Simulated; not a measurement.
# La_Al (+1) in a 72-atom cell of AlN (P6_3mc)

Aim: the structure, spin and electronic states of La_Al in AlN (P6_3mc) with charge +1. The model is a cell of 72 host atoms with 1 Al taken out and 1 La put in.

Program: an electronic-structure code. Level of theory: plane-wave PAW DFT, r2SCAN; relaxation and single points of a defect supercell at fixed charge in a uniform background. Results are calculated unless marked as measured.

## 1. Starting point

The cell holds 72 atoms: 35 Al, 36 N and 1 La. Cell: a = 9.320 Å, b = 9.320 Å, c = 9.956 Å, α = 90.0°, β = 90.0°, γ = 120.0°. It derives from AlN (space group P6_3mc). Nearest the centre at fractional (0.444, 0.556, 0.500): La34 at 0.00 Å, N11 at 1.89 Å, N43 at 1.89 Å, N35 at 1.89 Å, N40 at 1.90 Å, Al9 at 3.07 Å, Al13 at 3.07 Å, Al41 at 3.07 Å. The cell carries charge +1.

Structure file:

```xyz
72
Lattice="9.3196 0.0000 0.0000 -4.6598 8.0710 0.0000 0.0000 0.0000 9.9565" Properties=species:S:1:pos:R:3 pbc="T T T"
Al    1.5533    0.8968    2.4852
Al    0.0000    1.7936    4.9743
N     1.5533    0.8968    4.3848
N     0.0000    1.7936    1.8957
Al    1.5533    0.8968    7.4634
Al    0.0000    1.7936    9.9525
N     1.5533    0.8968    9.3631
N     0.0000    1.7936    6.8739
Al    0.0000    3.5871    2.4852
Al   -1.5533    4.4839    4.9743
N     0.0000    3.5871    4.3848
N    -1.5533    4.4839    1.8957
Al    0.0000    3.5871    7.4634
Al   -1.5533    4.4839    9.9525
N     0.0000    3.5871    9.3631
N    -1.5533    4.4839    6.8739
Al   -1.5533    6.2774    2.4852
Al   -3.1065    7.1742    4.9743
N    -1.5533    6.2774    4.3848
N    -3.1065    7.1742    1.8957
Al   -1.5533    6.2774    7.4634
Al   -3.1065    7.1742    9.9525
N    -1.5533    6.2774    9.3631
N    -3.1065    7.1742    6.8739
Al    4.6598    0.8968    2.4852
Al    3.1065    1.7936    4.9743
N     4.6598    0.8968    4.3848
N     3.1065    1.7936    1.8957
Al    4.6598    0.8968    7.4634
Al    3.1065    1.7936    9.9525
N     4.6598    0.8968    9.3631
N     3.1065    1.7936    6.8739
Al    3.1065    3.5871    2.4852
La    1.5533    4.4839    4.9743
N     3.1065    3.5871    4.3848
N     1.5533    4.4839    1.8957
Al    3.1065    3.5871    7.4634
Al    1.5533    4.4839    9.9525
N     3.1065    3.5871    9.3631
N     1.5533    4.4839    6.8739
Al    1.5533    6.2774    2.4852
Al    0.0000    7.1742    4.9743
N     1.5533    6.2774    4.3848
N     0.0000    7.1742    1.8957
Al    1.5533    6.2774    7.4634
Al    0.0000    7.1742    9.9525
N     1.5533    6.2774    9.3631
N     0.0000    7.1742    6.8739
Al    7.7663    0.8968    2.4852
Al    6.2130    1.7936    4.9743
N     7.7663    0.8968    4.3848
N     6.2130    1.7936    1.8957
Al    7.7663    0.8968    7.4634
Al    6.2130    1.7936    9.9525
N     7.7663    0.8968    9.3631
N     6.2130    1.7936    6.8739
Al    6.2130    3.5871    2.4852
Al    4.6598    4.4839    4.9743
N     6.2130    3.5871    4.3848
N     4.6598    4.4839    1.8957
Al    6.2130    3.5871    7.4634
Al    4.6598    4.4839    9.9525
N     6.2130    3.5871    9.3631
N     4.6598    4.4839    6.8739
Al    4.6598    6.2774    2.4852
Al    3.1065    7.1742    4.9743
N     4.6598    6.2774    4.3848
N     3.1065    7.1742    1.8957
Al    4.6598    6.2774    7.4634
Al    3.1065    7.1742    9.9525
N     4.6598    6.2774    9.3631
N     3.1065    7.1742    6.8739
```

Screening for the image-charge correction: ε∞ = (4.49, 4.49, 4.72), ε0 = (8.15, 8.15, 9.65), computed on the host (DFPT, PBEsol, on the r2SCAN cell), and a cell off the functional's own equilibrium shifts the ionic part.

The cell's shortest repeat is 9.3 Å.

The run is spin-polarised, with the moment locked to 1 μB.

## 2. Relaxing the atoms, r2SCAN

Random displacements of about 0.05 Å break the site symmetry at the start, so that the relaxation can reach a distorted minimum if there is one. Forces are taken at one point at (¼, ¼, ¼). The cell holds 1 electron fewer than the neutral one, with a uniform background that keeps it neutral on the whole. The electron count is odd, so at least one spin is unpaired; this run locks the moment at 1 μB.

The input, qp1_M1.relax/input.yaml:

```yaml
crystal:
  lattice:
    - [3.10652185, 3.0e-08, 0.0]
    - [-1.55326095, 2.69032682, 0.0]
    - [0.0, 0.0, 4.97823886]
  atoms:
    - { symbol: Al, position: [0.66666667, 0.33333333, 0.49920333] }
    - { symbol: Al, position: [0.33333333, 0.66666667, 0.99920333] }
    - { symbol: "N", position: [0.66666667, 0.33333333, 0.88079667] }
    - { symbol: "N", position: [0.33333333, 0.66666667, 0.38079667] }
  supercell: [3, 3, 2]
  defects: [{ substitution: { at: 33, symbol: La } }]
total_charge: 1
basis:
  ecutwfc: 500
  xc_grid: 2
hamiltonian:
  xc: r2scan
  pseudopotentials: { kind: paw, paw: { folder: soft_1 } }
kpoints:
  mp_grid: { grid: [1, 1, 1], shift: [0.25, 0.25, 0.25] }
magnetization:
  spin_polarized: true
  initial_magnetization: 1
  spin_locking: { lock_magnetization: hard }
scf:
  occupations: { method: fixed }
  max_iter: 80
output:
  forces: true
  charged_corrections: { epsilon: [4.49, 4.49, 4.72], static_epsilon: [8.15, 8.15, 9.65] }
relax:
  f_tol: 0.02
  max_steps: 80
  random_displacement: { amplitude: 0.05, seed: 512 }
checkpoint:
  write: "../qp1_M1.relax.run"
  compress: false
  write_wavefunctions: true
  write_every: 100000
```

Command:

```
dft run input.yaml --threads 4 --pin off --max-ram 7536MiB --backend cpu --events-out ev --progress --plain --runs-dir out
```

Numbers of over 12 decimals in the logs are rounded to 6 here.

What it wrote:

```text
[... repeated set-up lines and file paths are left out, and long positions are rounded to six places ...]
Warning: This run holds its total moment fixed (magnetization.spin_locking.lock_magnetization: hard) and mixes its density by anderson or broyden (scf.mixing.algorithm, typed or taken by auto). [...]
Engine: dft, aarch64-unknown-linux-gnu
Pseudopotentials: kind: paw
Pseudopotential: Al, paw, valence charge 3, recommended cutoff 500 eV (meta_gga), soft_1/Al.paw
Pseudopotential: N, paw, valence charge 5, recommended cutoff 500 eV (meta_gga), soft_1/N.paw
Pseudopotential: La, paw, valence charge 11, recommended cutoff 500 eV (meta_gga), soft_1/La.paw
Functional definition: r2SCAN
  parameter k0 = 0.174
  parameter k1 = 0.065
  parameter a1 = 4.9479
  exchange = r2scan_x(k0 = k0, k1 = k1, a1 = a1)
  correlation = r2scan_c
Crystal: 72 atoms, lattice volume = 748.907 Å³
Basis set: ecut = 500 eV, 18913 PW (Γ), exchange–correlation on 144×144×150 points (8 copies of the dense FFT grid, shifted against one another)
Bands: 220, of which v1, the nominal top of the filled ones, is band 148 counted from 1 (147 counted from 0)
Symmetry: 1 space group operations
k-points: 1
Non-local potential: Al, projectors of the file, l = 0: 2, l = 1: 2, l = 2: 1
Non-local potential: N, projectors of the file, l = 0: 2, l = 1: 2, l = 2: 1
Non-local potential: La, projectors of the file, l = 0: 3, l = 1: 2, l = 2: 2, l = 3: 3
PAW form: soft (Blöchl's): semilocal exchange-correlation on the pseudo side does not see the compensation charge
PAW frozen core: Al, regenerated for the run's functional (the file was generated under x = pbe(κ = 0.804, μ = 0.219515), c = pbe(β = 0.066725))
PAW frozen core: N, regenerated for the run's functional (the file was generated under x = pbe(κ = 0.804, μ = 0.219515), c = pbe(β = 0.066725))
PAW frozen core: La, regenerated for the run's functional (the file was generated under x = pbe(κ = 0.804, μ = 0.219515), c = pbe(β = 0.066725))
PAW one-centre angular grid: Al, 302 points (default); XC on 160 Gauss nodes
PAW one-centre angular grid: N, 302 points (default); XC on 160 Gauss nodes
PAW one-centre angular grid: La, 974 points (default); XC on 160 Gauss nodes
Initial density: superposition of atomic densities (chi_scale 0.1, normalization cell, long waves kept (reshape's long-wave potential 0.25 eV rms))
Starting moments: Σ|m| = 1 μB on 72 of 72 sites
Initial wavefunctions: pseudopotential atomic-orbital guess
Functional: x = r2scan, c = r2scan; τ floored in thin density (d = 2e-4 eV/Å³)
SCF iter   1: F=—  HF=-39193.535219 eV  |F-HF|=—  |Δ(HF+E_count)|=         —  Δρ=7.01e-2 (↑7.01e-2 ↓6.91e-2)  dr2=2.05e2  dr2_τ=5.14e0  dr2_m=5.70e-2  M=1.000 μB ∫|m|=1.008 μB  β_m=1.20  ethr=3.10e-3  ⟨swp⟩=4.0  Hψ=1430  notcnv=0  defer=132
preconditioner: auto → Resta (q_TF=auto, 2.336 Å⁻¹)  ε∞=3.6  [insulator: Δε(μ)=0.055 eV  Ē_g=14.486 eV  n_scr=162 (ndim 8)  ℏωp=23.2 eV  f_vac=0.000  ε∞_Penn≈3.6]
spin=Collinear: Resta preconditioning applied to the charge; magnetization (m = ρ↑ − ρ↓) channel mixes plain (no charge-response kernel on spin).
SCF iter   2: F=—  HF=-39152.266933 eV  |F-HF|=—  |Δ(HF+E_count)|=    4.13e1  Δρ=3.75e-2 (↑3.75e-2 ↓3.72e-2)  dr2=6.16e1  dr2_τ=3.71e-1  dr2_m=1.78e-2  M=1.000 μB ∫|m|=1.148 μB  β_m=1.20  ethr=3.10e-3  ⟨swp⟩=3.5  Hψ=770  notcnv=0  defer=140  κ⁻¹=1.0e0(r=1)
SCF iter   3: F=—  HF=-39144.786312 eV  |F-HF|=—  |Δ(HF+E_count)|=    7.48e0  Δρ=1.95e-2 (↑1.80e-2 ↓1.95e-2)  dr2=6.27e0  dr2_τ=9.26e-2  dr2_m=1.21e-1  M=1.000 μB ∫|m|=1.313 μB  β_m=1.20  ethr=3.10e-3  ⟨swp⟩=4.0  Hψ=771  notcnv=0  defer=137  κ⁻¹=7.8e-2(r=2)
SCF iter   4: F=—  HF=-39145.438094 eV  |F-HF|=—  |Δ(HF+E_count)|=   6.52e-1  Δρ=1.34e-2 (↑1.34e-2 ↓1.33e-2)  dr2=2.97e0  dr2_τ=3.81e-2  dr2_m=2.66e-3  M=1.000 μB ∫|m|=1.209 μB  β_m=1.20  ethr=2.13e-3  ⟨swp⟩=2.0  Hψ=464  notcnv=0  defer=137  κ⁻¹=8.2e-3(r=3)
SCF iter   5: F=—  HF=-39145.687945 eV  |F-HF|=—  |Δ(HF+E_count)|=   2.50e-1  Δρ=4.38e-3 (↑4.24e-3 ↓4.38e-3)  dr2=3.15e-1  dr2_τ=4.83e-3  dr2_m=5.92e-3  M=1.000 μB ∫|m|=1.254 μB  β_m=1.20  ethr=1.01e-3  ⟨swp⟩=3.0  Hψ=463  notcnv=0  defer=141  κ⁻¹=1.8e-3(r=4)
SCF iter   6: F=—  HF=-39145.737522 eV  |F-HF|=—  |Δ(HF+E_count)|=   4.96e-2  Δρ=2.06e-3 (↑1.44e-3 ↓2.06e-3)  dr2=5.82e-2  dr2_τ=8.41e-4  dr2_m=2.86e-3  M=1.000 μB ∫|m|=1.203 μB  β_m=1.20  ethr=1.07e-4  ⟨swp⟩=2.0  Hψ=753  notcnv=0  defer=141  κ⁻¹=5.5e-4(r=5)
SCF iter   7: F=—  HF=-39145.744251 eV  |F-HF|=—  |Δ(HF+E_count)|=   6.73e-3  Δρ=1.18e-3 (↑8.80e-4 ↓1.18e-3)  dr2=1.89e-2  dr2_τ=1.84e-4  dr2_m=5.35e-4  M=1.000 μB ∫|m|=1.179 μB  β_m=1.20  ethr=1.97e-5  ⟨swp⟩=3.0  Hψ=605  notcnv=0  defer=141  κ⁻¹=7.0e-5(r=6)
SCF iter   8: F=—  HF=-39145.744490 eV  |F-HF|=—  |Δ(HF+E_count)|=   2.38e-4  Δρ=6.36e-4 (↑6.36e-4 ↓6.12e-4)  dr2=6.56e-3  dr2_τ=6.46e-5  dr2_m=6.71e-5  M=1.000 μB ∫|m|=1.182 μB  β_m=1.20  ethr=6.39e-6  ⟨swp⟩=3.0  Hψ=605  notcnv=0  defer=141  κ⁻¹=3.4e-5(r=7)
SCF iter   9: F=—  HF=-39145.744914 eV  |F-HF|=—  |Δ(HF+E_count)|=   4.25e-4  Δρ=3.63e-4 (↑2.88e-4 ↓3.63e-4)  dr2=1.54e-3  dr2_τ=3.35e-5  dr2_m=2.79e-4  M=1.000 μB ∫|m|=1.181 μB  β_m=1.20  ethr=2.22e-6  ⟨swp⟩=2.5  Hψ=671  notcnv=0  defer=141  κ⁻¹=5.7e-6(r=8)
SCF iter  10: F=—  HF=-39145.745726 eV  |F-HF|=—  |Δ(HF+E_count)|=   8.12e-4  Δρ=2.63e-4 (↑1.72e-4 ↓2.63e-4)  dr2=8.01e-4  dr2_τ=1.21e-5  dr2_m=6.32e-5  M=1.000 μB ∫|m|=1.179 μB  β_m=1.20  ethr=5.21e-7  ⟨swp⟩=2.5  Hψ=817  notcnv=0  defer=141  κ⁻¹=2.2e-6(r=8)
SCF iter  11: F=—  HF=-39145.745862 eV  |F-HF|=—  |Δ(HF+E_count)|=   1.36e-4  Δρ=1.48e-4 (↑1.31e-4 ↓1.48e-4)  dr2=3.22e-4  dr2_τ=4.23e-6  dr2_m=5.34e-6  M=1.000 μB ∫|m|=1.178 μB  β_m=1.20  ethr=2.72e-7  ⟨swp⟩=2.0  Hψ=600  notcnv=0  defer=141  κ⁻¹=1.9e-5(r=8)
SCF iter  12: F=—  HF=-39145.745911 eV  |F-HF|=—  |Δ(HF+E_count)|=   4.89e-5  Δρ=5.71e-5 (↑5.65e-5 ↓5.71e-5)  dr2=5.78e-5  dr2_τ=7.96e-7  dr2_m=2.83e-6  M=1.000 μB ∫|m|=1.178 μB  β_m=1.20  ethr=1.09e-7  ⟨swp⟩=2.0  Hψ=678  notcnv=0  defer=141  κ⁻¹=1.2e-5(r=8)
SCF iter  13: F=—  HF=-39145.745929 eV  |F-HF|=—  |Δ(HF+E_count)|=   1.72e-5  Δρ=3.22e-5 (↑2.72e-5 ↓3.22e-5)  dr2=1.32e-5  dr2_τ=2.60e-7  dr2_m=2.21e-6  M=1.000 μB ∫|m|=1.178 μB  β_m=1.20  ethr=1.96e-8  ⟨swp⟩=2.0  Hψ=598  notcnv=0  defer=141  κ⁻¹=4.3e-5(r=8)
SCF iter  14: F=—  HF=-39145.745934 eV  |F-HF|=—  |Δ(HF+E_count)|=   5.87e-6  Δρ=1.86e-5 (↑1.24e-5 ↓1.86e-5)  dr2=4.38e-6  dr2_τ=8.02e-8  dr2_m=5.59e-7  M=1.000 μB ∫|m|=1.178 μB  β_m=1.20  ethr=3.39e-9  ⟨swp⟩=4.0  Hψ=1332  notcnv=0  κ⁻¹=7.0e-5(r=8)
[...]
SCF iter   4: F=—  HF=-39155.032050 eV  |F-HF|=—  |Δ(HF+E_count)|=   5.21e-4  Δρ=3.06e-5 (↑2.64e-5 ↓3.06e-5)  dr2=1.94e-5  dr2_τ=1.36e-7  dr2_m=4.28e-7  M=1.000 μB ∫|m|=1.161 μB  β_m=1.20  ethr=1.67e-8  ⟨swp⟩=2.0  Hψ=600  notcnv=0  defer=134  κ⁻¹=1.5e-2(r=3)
SCF iter   5: F=—  HF=-39155.032050 eV  |F-HF|=—  |Δ(HF+E_count)|=   4.35e-9  Δρ=1.56e-5 (↑1.42e-5 ↓1.56e-5)  dr2=4.04e-6  dr2_τ=9.76e-8  dr2_m=2.95e-7  M=1.000 μB ∫|m|=1.161 μB  β_m=1.20  ethr=6.59e-9  ⟨swp⟩=2.0  Hψ=601  notcnv=0  defer=134  κ⁻¹=6.8e-3(r=4)
SCF iter   6: F=—  HF=-39155.032051 eV  |F-HF|=—  |Δ(HF+E_count)|=   9.02e-7  Δρ=7.11e-6 (↑4.96e-6 ↓7.11e-6)  dr2=7.56e-7  dr2_τ=1.27e-8  dr2_m=5.65e-8  M=1.000 μB ∫|m|=1.161 μB  β_m=1.20  ethr=1.37e-9  ⟨swp⟩=2.0  Hψ=601  notcnv=0  defer=134  κ⁻¹=1.3e-3(r=5)
SCF iter   7: F=—  HF=-39155.032051 eV  |F-HF|=—  |Δ(HF+E_count)|=   1.09e-7  Δρ=3.47e-6 (↑3.32e-6 ↓3.47e-6)  dr2=2.20e-7  dr2_τ=2.36e-9  dr2_m=2.34e-9  M=1.000 μB ∫|m|=1.161 μB  β_m=1.20  ethr=2.56e-10  ⟨swp⟩=2.0  Hψ=599  notcnv=0  defer=134  κ⁻¹=3.9e-4(r=6)
SCF iter   8: F=—  HF=-39155.032051 eV  |F-HF|=—  |Δ(HF+E_count)|=   5.78e-8  Δρ=1.71e-6 (↑1.61e-6 ↓1.71e-6)  dr2=4.33e-8  dr2_τ=9.00e-10  dr2_m=2.75e-9  M=1.000 μB ∫|m|=1.161 μB  β_m=1.20  ethr=3.39e-11  ⟨swp⟩=3.5  Hψ=1039  notcnv=0  κ⁻¹=7.1e-5(r=7)
SCF iter   9: F=-39155.032051 eV  HF=-39155.032051 eV  |F-HF|=4.50e-9  |Δ(HF+E_count)|=   2.19e-8  Δρ=7.10e-7 (↑7.10e-7 ↓6.78e-7)  dr2=7.95e-9  dr2_τ=1.25e-10  dr2_m=9.56e-11  M=1.000 μB ∫|m|=1.161 μB  ethr=1.47e-11  ⟨swp⟩=3.0  Hψ=1036  notcnv=0
SCF 18 converged in 9 iterations: F = -39155.032051 eV  dr2 = 7.95e-9
relax step  18: F+E_penalty+E_count = -39155.03205146 eV  Δ(F+E_penalty+E_count) = -1.568e-4 eV  max|allowed force component| = 7.108e-3 eV/Å  Δτ_max = 0.0052 Å  (9 SCF iters, accepted)
NSCF: frozen V_eff on 1 k-points
the band table was solved once a step of the walk had ended and its energy, with any forces and stress, was formed, with the checks that follow a solve (2394 applications of the Hamiltonian). They found nothing against the state; [...]
iter 1 solved again at ethr=2.70e-12 eV; its pass at ethr=3.10e-3 eV (dr2=7.97e-9 eV) is discarded
SCF iter   1: F=—  HF=-39155.032051 eV  |F-HF|=—  |Δ(HF+E_count)|=         —  Δρ=7.10e-7 (↑7.10e-7 ↓6.78e-7)  dr2=7.94e-9  dr2_τ=1.24e-10  dr2_m=9.58e-11  M=1.000 μB ∫|m|=1.161 μB  β_m=1.20  ethr=2.70e-12  ⟨swp⟩=1.0  Hψ=1220  notcnv=0
SCF iter   2: F=-39155.032051 eV  HF=-39155.032051 eV  |F-HF|=2.99e-9  |Δ(HF+E_count)|=   2.69e-9  Δρ=4.91e-7 (↑4.91e-7 ↓4.82e-7)  dr2=3.95e-9  dr2_τ=5.30e-11  dr2_m=5.24e-12  M=1.000 μB ∫|m|=1.161 μB  ethr=2.69e-12  ⟨swp⟩=2.0  Hψ=743  notcnv=0
SCF 19 converged in 2 iterations: F = -39155.032051 eV  dr2 = 3.95e-9
NSCF: frozen V_eff on 1 k-points
the band table was solved once a step of the walk had ended and its energy, with any forces and stress, was formed, with the checks that follow a solve (1536 applications of the Hamiltonian). They found nothing against the state; [...]
SCF converged after 2 iterations
Stability not checked: this state was not tested for a lower state beside it, because the mixer in use, unlike msr1, does not test its closes by its own steps (another_mixer; see scf.mixing.algorithm and scf.lower_state_search)
Magnetization: 1.0000 μB (148.0000 up, 147.0000 down)
Absolute magnetization: 1.1623 μB (∫|ρ↑−ρ↓|, with the PAW one-centre terms)
Spin contamination: 0.0059 ħ² per cell (⟨S²⟩ above its minimum at these occupations)
Per-site moments (μB) at R_I (Å): [(5.216993953934106e-6, 0.773267), (0.00203817, 0.762617), (0.0002516, 0.779209), [... 69 left out ...]
Free energy (F): -39155.032051 eV
Harris-Foulkes:  -39155.032051 eV  (|F-HF|=2.99e-9)
Internal energy: -39155.032051 eV  (E = F + TS)
E sigma→0 (E₀):  -39155.032051 eV
Fermi energy:    7.580873 (↑ 7.509519, ↓ 7.580873) eV
--- Per-component energies (eV) ---
  E_band       = 441.562005
  E_kinetic    = 5854.717193
  E_local      = -7817.735262  (includes V_loc(G=0)·N_el)
  E_nonlocal   = 1649.931130
  E_hartree    = 2923.289695
  E_xc         = -3565.743921
  E_vxc        = -4368.594113  (∫ρ·V_xc dr)
  E_paw        = -26744.459095  (= ΣΔE_a)
  E_vpaw       = -956.142285  (= ΣTr[D̂ρ^β])
  E_aug_tail   = 0.000349  (compensation charges beyond the density's cutoff)
  E_vtau       = 232.805474  (kinetic-family band-sum trace: ∫τ·v_τ [+ j·A + Jᵃ·Aᵃ] dr)
  E_ewald      = -11451.932248
  E_core_change = -3.099893  (= ΣΔE_core)
  E_smearing   = -0.000000  (= −TS)
  E_closure    = -0.000000  (closes the sum)
  E_deformation_potential = 17.832356  (in the stress; not in F)
  Σ components = -39155.032051   (vs F -39155.032051, Δ=0.00e0)
--- Forces (eV/Å), atoms counted from 1 ---
  atom   1  Al     0.00003323    -0.00011452    -0.00117533
  atom   2  Al    -0.00238755     0.00088333    -0.00159208
  [... 6 atoms left out ...]
  atom   9  Al    -0.00003345     0.00057559    -0.00006129
  [... 1 atom left out ...]
  atom  11  N      0.00000999    -0.00025802     0.00020578
  [... 1 atom left out ...]
  atom  13  Al    -0.00123243    -0.00056392    -0.00224363
  [... 20 atoms left out ...]
  atom  34  La     0.00151239     0.00346960    -0.00250439
  atom  35  N      0.00301749    -0.00422232    -0.00225043
  [... 1 atom left out ...]
  atom  37  Al     0.00141079    -0.00111514     0.00047094
  [... 2 atoms left out ...]
  atom  40  N     -0.00000585    -0.00071499     0.00219000
  atom  41  Al    -0.00066932     0.00247823     0.00541178
  [... 1 atom left out ...]
  atom  43  N     -0.00163374    -0.00706820     0.00272632
  [... 1 atom left out ...]
  atom  45  Al    -0.00037589     0.00250376    -0.00135025
  [... 27 atoms left out ...]
  max |Σ_I F_I| component: 4.74e-2 eV/Å
--- Charged-cell corrections in eV (Makov–Payne, q = +1.000 e, ε = [8.150, 8.150, 9.650]) ---
  F (periodic)     = -39155.032051  (uncorrected; the corrections below are reported, never added to it)
  E_corr1          = +0.262777  (monopole, q²α_M/2ε̄L, of the cell on which ε is isotropic)
  F Makov-Payne    = -39154.769274  (F + E_corr1; no measured alignment; for a localised charge, not one spread in a band: unchecked)
  no potential alignment in this run, which stands beside a crystal: run the host's input off dft write-host-input, and read the two finished runs by dft place-levels (neither reads a slab, a wire or a sheet, whose cell leaves a vacuum)
--- Band table (eV) ---
  k-point 0 ↑: bands = ["-23.3060", "-9.4126", "-8.7759", "-8.6505", [... 212 left out ...] "17.8659", "17.9379", "17.9939", "18.0512"]
  k-point 0 ↓: bands = ["-23.2384", "-8.9738", "-8.6938", "-8.6056", [... 212 left out ...] "17.8792", "17.9440", "18.0013", "18.0598"]
--- Relaxed structure (18 steps of the walk, 16 accepted, 0 SCFs on fresh bases) ---
  F+E_penalty+E_count = -39155.03205146 eV   max|allowed force component| = 7.108e-3 eV/Å
  atoms:
    - { symbol: Al, position: [0.221706, 0.109849, 0.249008] }
    - { symbol: Al, position: [0.109539, 0.220903, 0.499159] }
    [... 6 atoms left out ...]
    - { symbol: Al, position: [0.216200, 0.441255, 0.242732] }
    [... 1 atom left out ...]
    - { symbol: N, position: [0.195964, 0.432019, 0.429369] }
    [... 1 atom left out ...]
    - { symbol: Al, position: [0.216586, 0.439829, 0.760763] }
    [... 20 atoms left out ...]
    - { symbol: La, position: [0.461063, 0.574899, 0.499516] }
    - { symbol: N, position: [0.571395, 0.424865, 0.428697] }
    [... 1 atom left out ...]
    - { symbol: Al, position: [0.557107, 0.438936, 0.761962] }
    [... 2 atoms left out ...]
    - { symbol: N, position: [0.443889, 0.552251, 0.728577] }
    - { symbol: Al, position: [0.560739, 0.788585, 0.230948] }
    [... 1 atom left out ...]
    - { symbol: N, position: [0.582819, 0.835775, 0.419861] }
    [... 1 atom left out ...]
    - { symbol: Al, position: [0.557108, 0.780965, 0.763664] }
    [... 27 atoms left out ...]
```

Wall time 11 min (4 threads of Arm Neoverse V1, shared host); peak memory 2.7 GiB.

The steps of the relaxation:

| step | energy less that of the first step (eV) | largest force component (eV/Å) |
| --- | --- | --- |
| 1 | 0.0000 | 12.8943 |
| 2 | -6.5111 | 5.5195 |
| 3 | -9.1154 | 0.8447 |
| 4 | -9.1875 | 0.4865 |
| 5 | -9.0303 | 0.9174 |
| 6 | -9.2560 | 0.1973 |
| 7 | -9.2582 | 0.4153 |
| 8 | -9.2721 | 0.0425 |
| 9 | -9.2732 | 0.0246 |
| 10 | -9.2747 | 0.0349 |
| 11 | -9.2763 | 0.0444 |
| 12 | -9.2777 | 0.1090 |
| 13 | -9.2823 | 0.0841 |
| 14 | -9.2850 | 0.0345 |
| 15 | -9.2837 | 0.1092 |
| 16 | -9.2859 | 0.0253 |
| 17 | -9.2860 | 0.0223 |
| 18 | -9.2861 | 0.0071 |

Relaxation steps 5, 15 were tried and not accepted.

The atoms that moved most (Å, from the sites as typed, ahead of the random displacement, the mean shift of all atoms taken out):

| atom | dx | dy | dz | length |
| --- | --- | --- | --- | --- |
| N43 | -0.020 | 0.468 | -0.202 | 0.510 |
| N40 | 0.006 | -0.027 | 0.382 | 0.384 |
| N35 | 0.235 | -0.159 | -0.114 | 0.305 |
| N11 | -0.191 | -0.101 | -0.107 | 0.241 |
| Al41 | -0.006 | 0.087 | -0.183 | 0.203 |
| La34 | 0.061 | 0.156 | 0.001 | 0.167 |
| Al45 | -0.004 | 0.025 | 0.142 | 0.145 |
| Al37 | 0.036 | -0.045 | 0.125 | 0.138 |

The largest force component ends at 0.0071 eV/Å, within the tolerance of 0.02 eV/Å. The energy fell by 9.29 eV, counted from the randomly displaced start.

Neighbours of La34 at the end:

| atom | distance (Å) |
| --- | --- |
| N35 | 2.224 |
| N43 | 2.251 |
| N11 | 2.253 |
| N40 | 2.289 |
| N36 | 3.016 |
| Al66 | 3.066 |
| Al45 | 3.112 |
| Al58 | 3.119 |
| Al42 | 3.125 |

(Part 1 of 2 ends here.)

[Logs are printed without paths, hosts, clocks, repeated set-up lines and the standing remarks that a program may print on its own settings, such as how far it seeks lower states.]

[Hosts, paths, dates, database ids (printed as entryN), source tags and the programs' standing remarks are cut or masked in the printed files.]

[A defect's name tells the site on which it was built; relaxed atoms can leave that site.]

[For some hosts the program warned that the k-mesh of the response run may be too coarse for force constants and the static dielectric constant; such warnings are not shown here.]
